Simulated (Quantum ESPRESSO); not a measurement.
**ZnS (F-43m): from Born charge to LO-TO splitting**

How high does the longitudinal optical mode of ZnS (F-43m) lie, given the transverse one, the Born charge and ε∞?

Method: DFT LDA, scalar-relativistic, plane waves, JTH PAW pseudopotentials, in Quantum ESPRESSO 7.5.

The database entry behind the starting cell differs from later determinations by our own check (about 0.1 % short), so it need not match the best structure at ambient conditions.

## Step 1: The relaxed structure

Symmetry: F-43m, No. 216, cubic system. Conventional cell: a = 5.294 Å, b = 5.294 Å, c = 5.294 Å, α = 90.00°, β = 90.00°, γ = 90.00°. Zn has 4 S at 2.29 Å nearest. Nearest to S lie 4 Zn at 2.29 Å. Farther neighbours and most contacts between anions are not listed.

This is the cell after its relaxation at this level of theory, not the database cell from which that began.

## Step 2: What the response run gave

A linear-response run on the relaxed cell, with the response to an electric field; only its zone-centre results are used. Cutoff 60 Ry, k mesh 8×8×8.

Log:

```text
[banners, grids, parts of the stress and lines that vanish by symmetry left out]
Program PHONON v.7.5
     Reading xml data from directory:

[...]
Exchange-correlation= PW
                           (   1   4   0   0   0   0   0)
[...]
kinetic-energy cut-off    =      60.0000  Ry
     charge density cut-off    =     480.0000  Ry
     convergence threshold     =      1.0E-18
[...]
Exchange-correlation= PW
                           (   1   4   0   0   0   0   0)
[...]
q = (   0.0000000   0.0000000   0.0000000 )
     25 Sym.Ops. (with q -> -q+G )
     G cutoff = 1216.9727  (  44399 G-vectors)     FFT grid: ( 50, 50, 50)
     G cutoff =  608.4863  (  15665 G-vectors)  smooth grid: ( 36, 36, 36)
     number of k points=    29
[...]
Mode symmetry, T_d (-43m)  point group:
[...]
Dielectric constant
[...]
End of electric fields calculation
          Dielectric constant in cartesian axis
          (       6.311583262       0.000000000       0.000000000 )
          (       0.000000000       6.311583262       0.000000000 )
          (       0.000000000       0.000000000       6.311583262 )
          Effective charges (d Force / dE) in cartesian axis without acoustic sum rule applied (asr)
           atom    1  Zn    Mean Z*:        1.90642
      Ex  (        1.90642        0.00000       -0.00000 )
      Ey  (       -0.00000        1.90642       -0.00000 )
      Ez  (        0.00000       -0.00000        1.90642 )
           atom    2  S     Mean Z*:       -1.92922
      Ex  (       -1.92922        0.00000        0.00000 )
      Ey  (        0.00000       -1.92922       -0.00000 )
      Ez  (        0.00000       -0.00000       -1.92922 )
          Effective charges Sum: Mean:       -0.02279
[...]
Effective charges (d Force / dE) in cartesian axis with asr applied:
           atom    1  Zn    Mean Z*:        1.91782
[...]
atom    2  S     Mean Z*:       -1.91782
[...]
Representation #   1 modes #   1   2   3
[...]
End of self-consistent calculation
     Convergence has been achieved
     Representation #   2 modes #   4   5   6
[...]
End of self-consistent calculation
     Convergence has been achieved
[...]
Dielectric constant in cartesian axis
          (       6.311583262       0.000000000       0.000000000 )
          (       0.000000000       6.311583262       0.000000000 )
          (       0.000000000       0.000000000       6.311583262 )
          Effective charges (d Force / dE) in cartesian axis without acoustic sum rule applied (asr)
           atom    1  Zn    Mean Z*:        1.90642
      Ex  (        1.90642        0.00000       -0.00000 )
      Ey  (       -0.00000        1.90642       -0.00000 )
      Ez  (        0.00000       -0.00000        1.90642 )
           atom    2  S     Mean Z*:       -1.92922
      Ex  (       -1.92922        0.00000        0.00000 )
      Ey  (        0.00000       -1.92922       -0.00000 )
      Ez  (        0.00000       -0.00000       -1.92922 )
          Effective charges Sum: Mean:       -0.02279
[...]
Effective charges (d Force / dE) in cartesian axis with asr applied:
           atom    1  Zn    Mean Z*:        1.91782
[...]
atom    2  S     Mean Z*:       -1.91782
[...]
q = (    0.000000000   0.000000000   0.000000000 )
[...]
freq (    1) =       0.166625 [THz] =       5.558016 [cm-1]
     freq (    2) =       0.166625 [THz] =       5.558016 [cm-1]
     freq (    3) =       0.166625 [THz] =       5.558016 [cm-1]
     freq (    4) =       8.731052 [THz] =     291.236554 [cm-1]
     freq (    5) =       8.731052 [THz] =     291.236554 [cm-1]
     freq (    6) =       8.731052 [THz] =     291.236554 [cm-1]
[...]
Mode symmetry, T_d (-43m)  point group:
     freq (   1-   3) =          5.6  [cm-1]   --> T_2  G_15 P_4   I+R
     freq (   4-   6) =        291.2  [cm-1]   --> T_2  G_15 P_4   I+R

   JOB DONE.
```

```tsv
quantity	value
cell volume Ω (Å³)	37.097
mass of Zn (u)	65.380
mass of S (u)	32.060
Born charge of Zn, raw (e)	1.906
Born charge of S, raw (e)	-1.929
ε∞	6.312
ω(TO) after the sum rule (cm⁻¹)	291.2
```

## Step 3: The calculation

The charges must sum to zero over the cell; taking off their mean, -0.011 e, leaves Z* = 1.918 e on Zn. In the polar mode Zn moves against S, so the reduced mass is μ = 65.38 × 32.06 / 97.44 = 21.512 u.

A longitudinal wave builds up a field that adds to the restoring force: ω(LO)² = ω(TO)² + 4π Z*² / (μ Ω ε∞), in Hartree atomic units. With μ = 39213 electron masses and Ω = 250.35 bohr³ the second term is 7.4595e-07 Ha², or 35932 cm⁻² (1 Ha = 219474.6 cm⁻¹).

So ω(LO) = √(84803 + 35932) = 347.5 cm⁻¹, and by the Lyddane-Sachs-Teller relation ε₀ = ε∞ (ω(LO)/ω(TO))² = 8.99.

## Step 4: Check against the program

The analysis program adds the same non-analytic term to the full matrix, here for q along (1 0 0).

Log:

```text
[banner, memory and clock lines left out]
Program DYNMAT v.7.5

     Reading Dynamical Matrix from file g.dyn
     ...Force constants read
     ...epsilon and Z* read

     Polarizability (A^3 units)
     multiply by 0.360942 for Clausius-Mossotti correction
        15.680378    0.000000    0.000000
         0.000000   15.680378    0.000000
         0.000000    0.000000   15.680378

     IR activities are in (D/A)^2/amu units

# mode   [cm-1]    [THz]      IR
    1     -0.00   -0.0000    0.0000
    2     -0.00   -0.0000    0.0000
    3      0.00    0.0000    0.0000
    4    291.21    8.7302    3.9447
    5    291.21    8.7302    3.9447
    6    347.47   10.4169    3.9447
```

ε₀ comes from the program's run without a direction of q.

```tsv
quantity	by hand	program
ω(LO) (cm⁻¹)	347.5	347.5
ε₀	8.99	8.99
```

## Step 5: What came out

```
TO mode                    : 291.2 cm⁻¹
LO mode                    : 347.5 cm⁻¹
static dielectric constant : 8.986
```

**Reading.** The LO mode of ZnS (F-43m) lies at 347 cm⁻¹, 56 cm⁻¹ above the TO mode; the formula meets the program within 0.1 cm⁻¹, as it must for a cubic crystal with one polar mode. ω(LO)² − ω(TO)² goes with Z*²/ε∞: an error of 5 % in ε∞ would move the LO mode by 2.5 cm⁻¹, and semilocal functionals tend to overestimate ε∞. The raw charges miss their sum by 0.023 e, a sign that the k mesh is short for the field response, so ε∞ may be some per cent too high. These are harmonic values at zero temperature, at the volume of this functional, for the structure held cubic; stability elsewhere in the zone is no part of this calculation.

Wall times in the study that this comes from, which may hold more runs than are used here (LDA, ZnS, 2 atoms, k-mesh 8×8×8, cutoff 60 Ry), on shared hosts:

| program | run | hardware | runs | wall time |
| --- | --- | --- | --- | --- |
| Quantum ESPRESSO's pw.x | SCF | 4 MPI ranks of AMD EPYC 9B45 (Zen 5) | 1 | 4.1 s |
| Quantum ESPRESSO's ph.x | phonons by linear response | 4 MPI ranks of AMD EPYC 9B45 (Zen 5) | 1 | 40 s |
| Quantum ESPRESSO's dynmat.x | zone-centre modes, IR and Raman | 1 thread of AMD EPYC 9B45 (Zen 5) | 2 | 0.55 to 0.56 s each |

Each time is that of one step. Some steps read the files of earlier runs, which need not all be listed here.

[Host names and launcher messages were left out of these logs when they were recorded.]

[Logs are printed without paths, hosts, clocks, repeated set-up lines and the standing remarks that a program may print on its own settings, such as how far it seeks lower states.]

[Hosts, paths, dates, database ids (printed as entryN), source tags and the programs' standing remarks are cut or masked in the printed files.]
